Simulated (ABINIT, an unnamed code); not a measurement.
**A GW chain in ABINIT: SrCd2P2 (P-3m1)**

Wanted: ground state, empty states, screening and self-energy for SrCd2P2 (P-3m1).

Program: ABINIT 10.8.3. Level of theory: LDA and many-body steps on it, plane waves. Results are calculated unless marked as measured.

## 1. Set-up

Symmetry: P-3m1, No. 164, trigonal system. Conventional cell: a = 4.360 Å, b = 4.360 Å, c = 7.312 Å, α = 90.00°, β = 90.00°, γ = 120.00°. Nearest to Sr lie 6 P at 3.13 Å. Nearest to Cd lie 4 P at 2.64 to 2.78 Å. Nearest to P lie 4 Cd at 2.64 to 2.78 Å and 3 Sr at 3.13 Å. Farther neighbours are not listed.

Coordinates:

```cif
data_structure
_symmetry_space_group_name_H-M 'P-3m1'
_symmetry_Int_Tables_number 164
_cell_length_a 4.3595
_cell_length_b 4.3595
_cell_length_c 7.3115
_cell_angle_alpha 90.000
_cell_angle_beta 90.000
_cell_angle_gamma 120.000
_cell_volume 120.34
loop_
_atom_site_label
_atom_site_type_symbol
_atom_site_symmetry_multiplicity
_atom_site_Wyckoff_symbol
_atom_site_fract_x
_atom_site_fract_y
_atom_site_fract_z
_atom_site_occupancy
Sr1 Sr 1 a 0.00000 0.00000 0.00000 1
Cd1 Cd 2 d 0.33333 0.66667 0.63487 1
P1 P 2 d 0.66667 0.33333 0.74567 1
```

The cell and positions are those that the Materials Project relaxed with its own functionals (PBE, PBE+U or r2SCAN), kept fixed.

## 2. Ground state

This step: ABINIT 10.8.3; DFT, LDA, plane waves, norm-conserving pseudopotentials.

The ground-state density comes first.

The input, run.abi:

```
acell 3*1.0 Angstrom
rprim 
  4.359522220972 0.000000000007 0.000000000000
  -2.179761110492 3.775456991721 0.000000000000
  0.000000000000 0.000000000000 7.311534070000
ntypat 3
znucl 38 48 15
natom 5
typat 1 2 2 3 3
xred 
  0.000000000000 0.000000000000 0.000000000000
  0.333333333333 0.666666666667 0.634871280000
  0.666666666667 0.333333333333 0.365128720000
  0.666666666667 0.333333333333 0.745674790000
  0.333333333333 0.666666666667 0.254325210000
pp_dirpath "pseudos"
pseudos "Sr.upf, Cd.upf, P.upf"
ecut 47
ngkpt 3 3 2
nshiftk 1
shiftk 0 0 0
kptopt 1
chksymbreak 0
nband 36
occopt 1
tolvrs 1e-08
nstep 60
prtwf 0
optforces 0
optstress 0
indata_prefix "in"
outdata_prefix "out"
tmpdata_prefix "tmp"
```

Started as:

```console
$ OMP_NUM_THREADS=1 mpirun -n 6 abinit run.abi > log
```

Numbers of over 12 decimals in the logs are rounded to 6 here.

What it wrote:

```text
.Version 10.8.3 of ABINIT. v10.8.2 released Aug 2026.

 Symmetries : space group P-3 m 1 (#164); Bravais hP (primitive hexag.)
================================================================================
 Values of the parameters that define the memory need of the present run
     intxc =       0    ionmov =       0      iscf =       7    lmnmax =       6
     lnmax =       6     mgfft =      90  mpssoang =       3    mqgrid =    4265
     natom =       5  nloc_mem =       1    nspden =       1   nspinor =       1
    nsppol =       1      nsym =      12    n1xccc =    2501    ntypat =       3
    occopt =       1   xclevel =       1
-    mband =          36        mffmem =           1         mkmem =           1
       mpw =       12520          nfft =      262440          nkpt =           6
================================================================================
  Rough estimation (10% accuracy) of disk space for files :
================================================================================

--------------------------------------------------------------------------------
------------- Echo of variables that govern the present computation ------------
--------------------------------------------------------------------------------
 -outvars: echo values of preprocessed input variables --------
            acell      1.8897261259E+00  1.8897261259E+00  1.8897261259E+00 Bohr

      chksymbreak           0
             ecut      4.70000000E+01 Hartree
-          fftalg         312

              ixc       -1012
              kpt      0.00000000E+00  0.00000000E+00  0.00000000E+00
                       3.33333333E-01  0.00000000E+00  0.00000000E+00
                       3.33333333E-01  3.33333333E-01  0.00000000E+00
                       0.00000000E+00  0.00000000E+00  5.00000000E-01
                       3.33333333E-01  0.00000000E+00  5.00000000E-01
                       3.33333333E-01  3.33333333E-01  5.00000000E-01
         kptrlatt        3    0    0      0    3    0      0    0    2
          kptrlen      2.47149091E+01
P           mkmem           1
            natom           5
            nband          36
            ngfft          54      54      90
             nkpt           6
            nstep          60
             nsym          12
           ntypat           3
              occ      2.000000  2.000000  2.000000  2.000000  2.000000  2.000000
                       2.000000  2.000000  2.000000  2.000000  2.000000  2.000000
                       2.000000  2.000000  2.000000  2.000000  2.000000  2.000000
                       2.000000  2.000000  2.000000  2.000000  2.000000  2.000000
                       2.000000  2.000000  2.000000  2.000000  2.000000  2.000000
                       0.000000  0.000000  0.000000  0.000000  0.000000  0.000000
        optforces           0
        optstress           0
            prtwf           0
            rprim      4.3595222210E+00  7.0000000000E-12  0.0000000000E+00
                      -2.1797611105E+00  3.7754569917E+00  0.0000000000E+00
                       0.0000000000E+00  0.0000000000E+00  7.3115340700E+00
          spgroup         164

           tolvrs      1.00000000E-08

             xred      0.0000000000E+00  0.0000000000E+00  0.0000000000E+00
                       3.3333333333E-01  6.6666666667E-01  6.3487128000E-01
                       6.6666666667E-01  3.3333333333E-01  3.6512872000E-01
                       6.6666666667E-01  3.3333333333E-01  7.4567479000E-01
[...]
znucl       38.00000   48.00000   15.00000

================================================================================

 chkinp: Checking input parameters for consistency.

================================================================================
== DATASET  1 ==================================================================
-   mpi_nproc: 6, omp_nthreads: 1 (-1 if OMP is not activated)

--- !DatasetInfo
iteration_state: {dtset: 1, }
dimensions: {natom: 5, nkpt: 6, mband: 36, nsppol: 1, nspinor: 1, nspden: 1, mpw: 12520, }
cutoff_energies: {ecut:  47.0, pawecutdg:  -1.0, }
electrons: {nelect:   6.00000000E+01, charge:   0.00000000E+00, occopt:   1.00000000E+00, tsmear:   1.00000000E-02, }

 Real(R)+Recip(G) space primitive vectors, cartesian coordinates (Bohr,Bohr^-1):
 R(1)=  8.2383030  0.0000000  0.0000000  G(1)=  0.1213842  0.0700812  0.0000000
 R(2)= -4.1191515  7.1345797  0.0000000  G(2)=  0.0000000  0.1401624  0.0000000
 R(3)=  0.0000000  0.0000000 13.8167970  G(3)=  0.0000000  0.0000000  0.0723757
 Unit cell volume ucvol=  8.1210752E+02 bohr^3
 Angles (23,13,12)=  9.00000000E+01  9.00000000E+01  1.20000000E+02 degrees

 getcut: wavevector=  0.0000  0.0000  0.0000  ngfft=  54  54  90
         ecut(hartree)=     47.000   => boxcut(ratio)=   2.11067

--- Pseudopotential description ------------------------------------------------
- Sr Generated using ONCVPSP code by D. R. Hamann
- 38.00000  10.00000  180309                  znucl, zion, pspdat
12 -1012 2 -1 1812                            pspcod,pspxc,lmax,lloc,mmax
     nproj     2     2     2
  pspatm : epsatm=   12.22067766
         --- l  ekb(1:nproj) -->
[...]
pspatm: atomic psp has been read  and splines computed

- Cd Generated using ONCVPSP code by D. R. Hamann
- 48.00000  20.00000  180309                  znucl, zion, pspdat
12 -1012 2 -1 1336                            pspcod,pspxc,lmax,lloc,mmax
     nproj     2     2     2
  pspatm : epsatm=   23.37058476
         --- l  ekb(1:nproj) -->
[...]
pspatm: atomic psp has been read  and splines computed

- P Generated using ONCVPSP code by D. R. Hamann
- 15.00000   5.00000  180309                  znucl, zion, pspdat
12 -1012 2 -1 1298                            pspcod,pspxc,lmax,lloc,mmax
     nproj     2     2     2
  pspatm : epsatm=    7.03163270
         --- l  ekb(1:nproj) -->
[...]
pspatm: atomic psp has been read  and splines computed

   4.38150675E+03                                ecore*ucvol(ha*bohr**3)
--------------------------------------------------------------------------------

_setup2: Arith. and geom. avg. npw (full set) are   12497.389   12497.330

================================================================================

--- !BeginCycle
iteration_state: {dtset: 1, }
solver: {iscf: 7, nstep: 60, nline: 4, wfoptalg: 0, }
tolerances: {tolvrs: 1.00E-08, }

     iter   Etot(hartree)      deltaE(h)  residm     vres2
 ETOT  1  -376.78179933300    -3.768E+02 3.286E+00 2.537E+05
 ETOT  2  -382.74124907160    -5.959E+00 1.168E+00 2.790E+05
 ETOT  3  -396.17901381418    -1.344E+01 3.012E-01 4.964E+04
 ETOT  4  -397.96616986234    -1.787E+00 5.383E-02 2.012E+04
 ETOT  5  -398.41458377545    -4.484E-01 1.838E-02 9.082E+03
 ETOT  6  -398.69466226211    -2.801E-01 1.357E-02 3.303E+03
 ETOT  7  -398.78535995885    -9.070E-02 1.277E-02 1.449E+03
 ETOT  8  -398.84702363321    -6.166E-02 4.348E-03 1.267E+02
 ETOT  9  -398.84496932377     2.054E-03 5.705E-03 1.599E+02
 ETOT 10  -398.85233528071    -7.366E-03 6.958E-04 1.607E-01
 ETOT 11  -398.85236480636    -2.953E-05 2.056E-03 2.410E-03
 ETOT 12  -398.85236513989    -3.335E-07 1.850E-03 5.953E-04
 ETOT 13  -398.85236517158    -3.170E-08 8.061E-03 3.182E-05
 ETOT 14  -398.85236517263    -1.042E-09 7.540E-04 7.269E-06
 ETOT 15  -398.85236517304    -4.143E-10 9.995E-04 3.050E-08
 ETOT 16  -398.85236517306    -2.001E-11 2.196E-04 1.151E-09

 At SCF step   16       vres2   =  1.15E-09 < tolvrs=  1.00E-08 =>converged.

--- !ResultsGS
iteration_state: {dtset: 1, }
comment   : Summary of ground state results
lattice_vectors:
- [  8.2383030,   0.0000000,   0.0000000, ]
- [ -4.1191515,   7.1345797,   0.0000000, ]
- [  0.0000000,   0.0000000,  13.8167970, ]
lattice_lengths: [   8.23830,    8.23830,   13.81680, ]
lattice_angles: [ 90.000,  90.000, 120.000, ] # degrees, (23, 13, 12)
lattice_volume:   8.1210752E+02
convergence: {deltae: -2.001E-11, res2:  1.151E-09, residm:  2.196E-04, diffor:  0.000E+00, }
etotal    :  -3.98852365E+02
entropy   :   0.00000000E+00
fermie    :   2.49746082E-01
cartesian_stress_tensor: null
pressure_GPa: null
xred      :
- [  0.0000E+00,   0.0000E+00,   0.0000E+00, Sr]
- [  3.3333E-01,   6.6667E-01,   6.3487E-01, Cd]
- [  6.6667E-01,   3.3333E-01,   3.6513E-01, Cd]
- [  6.6667E-01,   3.3333E-01,   7.4567E-01,  P]
- [  3.3333E-01,   6.6667E-01,   2.5433E-01,  P]
cartesian_forces: null
force_length_stats: {min: null, max: null, mean: null, }

 Integrated electronic density in atomic spheres:
 ------------------------------------------------
 Atom  Sphere_radius  Integrated_density
[...]
================================================================================

 ----iterations are completed or convergence reached----

 Mean square residual over all n,k,spin=   12.007E-07; max=  21.961E-05
 reduced coordinates (array xred) for    5 atoms
       0.000000000000      0.000000000000      0.000000000000
       0.333333333333      0.666666666667      0.634871280000
       0.666666666667      0.333333333333      0.365128720000
       0.666666666667      0.333333333333      0.745674790000
       0.333333333333      0.666666666667      0.254325210000
 rms dE/dt=  0.0000E+00; max dE/dt=  0.0000E+00; dE/dt below (all hartree)
    1       0.000000000000      0.000000000000      0.000000000000
    2       0.000000000000      0.000000000000      0.000000000000
    3       0.000000000000      0.000000000000      0.000000000000
    4       0.000000000000      0.000000000000      0.000000000000
    5       0.000000000000      0.000000000000      0.000000000000

 cartesian coordinates (angstrom) at end:
    1      0.000000     0.000000     0.000000
    2     -4e-12     2.516971     4.641883
    3      2.179761     1.258486     2.669651
    4      2.179761     1.258486     5.452027
    5     -4e-12     2.516971     1.859507
 length scales=  1.889726125908  1.889726125908  1.889726125908 bohr
              =  1.000000000000  1.000000000000  1.000000000000 angstroms
 prteigrs : about to open file out_EIG
 Fermi (or HOMO) energy (hartree) =   0.24975   Average Vxc (hartree)=  -0.37536
 Eigenvalues (hartree) for nkpt=   6  k points:
 kpt#   1, nband= 36, wtk=  0.05556, kpt=  0.0000  0.0000  0.0000 (reduced coord)
  -3.51158   -3.51155   -2.08432   -2.08406   -2.08358   -2.08358   -2.08337   -2.08337
  -1.03679   -0.38147   -0.37507   -0.37507   -0.14788   -0.12817   -0.07492   -0.07492
  -0.07422   -0.07422   -0.06193   -0.06193   -0.05710   -0.05074   -0.05074   -0.04446
   0.07811    0.20777    0.20777    0.24583    0.24975    0.24975    0.26845    0.27636
   0.33603    0.35495    0.35495    0.39455
 prteigrs : prtvol=0 or 1, do not print more k-points.

--- !EnergyTerms
iteration_state     : {dtset: 1, }
comment             : Components of total free energy in Hartree
kinetic             :  1.36759791681883E+02
hartree             :  1.43420228268502E+02
xc                  : -6.05690726640575E+01
Ewald energy        : -2.09811556846452E+02
psp_core            :  5.39522986213755E+00
local_psp           : -4.28996064827936E+02
non_local_psp       :  1.49490793528632E+01
total_energy        : -3.98852365173060E+02
total_energy_eV     : -1.08533257638472E+04
band_energy         : -4.31758550159200E+01

== END DATASET(S) ==============================================================
================================================================================

 -outvars: echo values of variables after computation  --------
           etotal     -3.9885236517E+02
            nband          36
             nkpt           6
          spgroup         164
 [... the other variables as echoed above ...]

 Calculation completed.
```

Wall time 39 s (6 MPI ranks of Intel Xeon at 2.60GHz (Ice Lake), shared host); peak memory 0.84 GiB.

This step gave:

* total energy: -10853.3258 eV
* gap: 0.5089 eV
* k of the valence top: 0, 0, 0
* k of the conduction bottom: 0, 0, 0
* least direct gap: 0.5089 eV

The gap is direct, at Γ.

(Part 1 of 3 ends here.)

[Paths, hosts, dates, memory and timing lines, banners, echoed tables and standing remarks are left out of the program output.]

[Logs are printed without paths, hosts, clocks, repeated set-up lines and the standing remarks that a program may print on its own settings, such as how far it seeks lower states.]

[Runs of the session that timed out or met a known fault of the program may be left out.]

[Hosts, paths, dates, database ids (printed as entryN), source tags and the programs' standing remarks are cut or masked in the printed files.]

[G0W0 gaps are taken among the corrected bands and points alone; a level outside them can change the order at an edge.]

[Where the unnamed code stands beside ABINIT at settings called matched, ABINIT's density can come from a denser mesh and the files from another edition; pairs whose starting gaps differed by over 0.03 eV were left out, so agreement reads better than it is.]
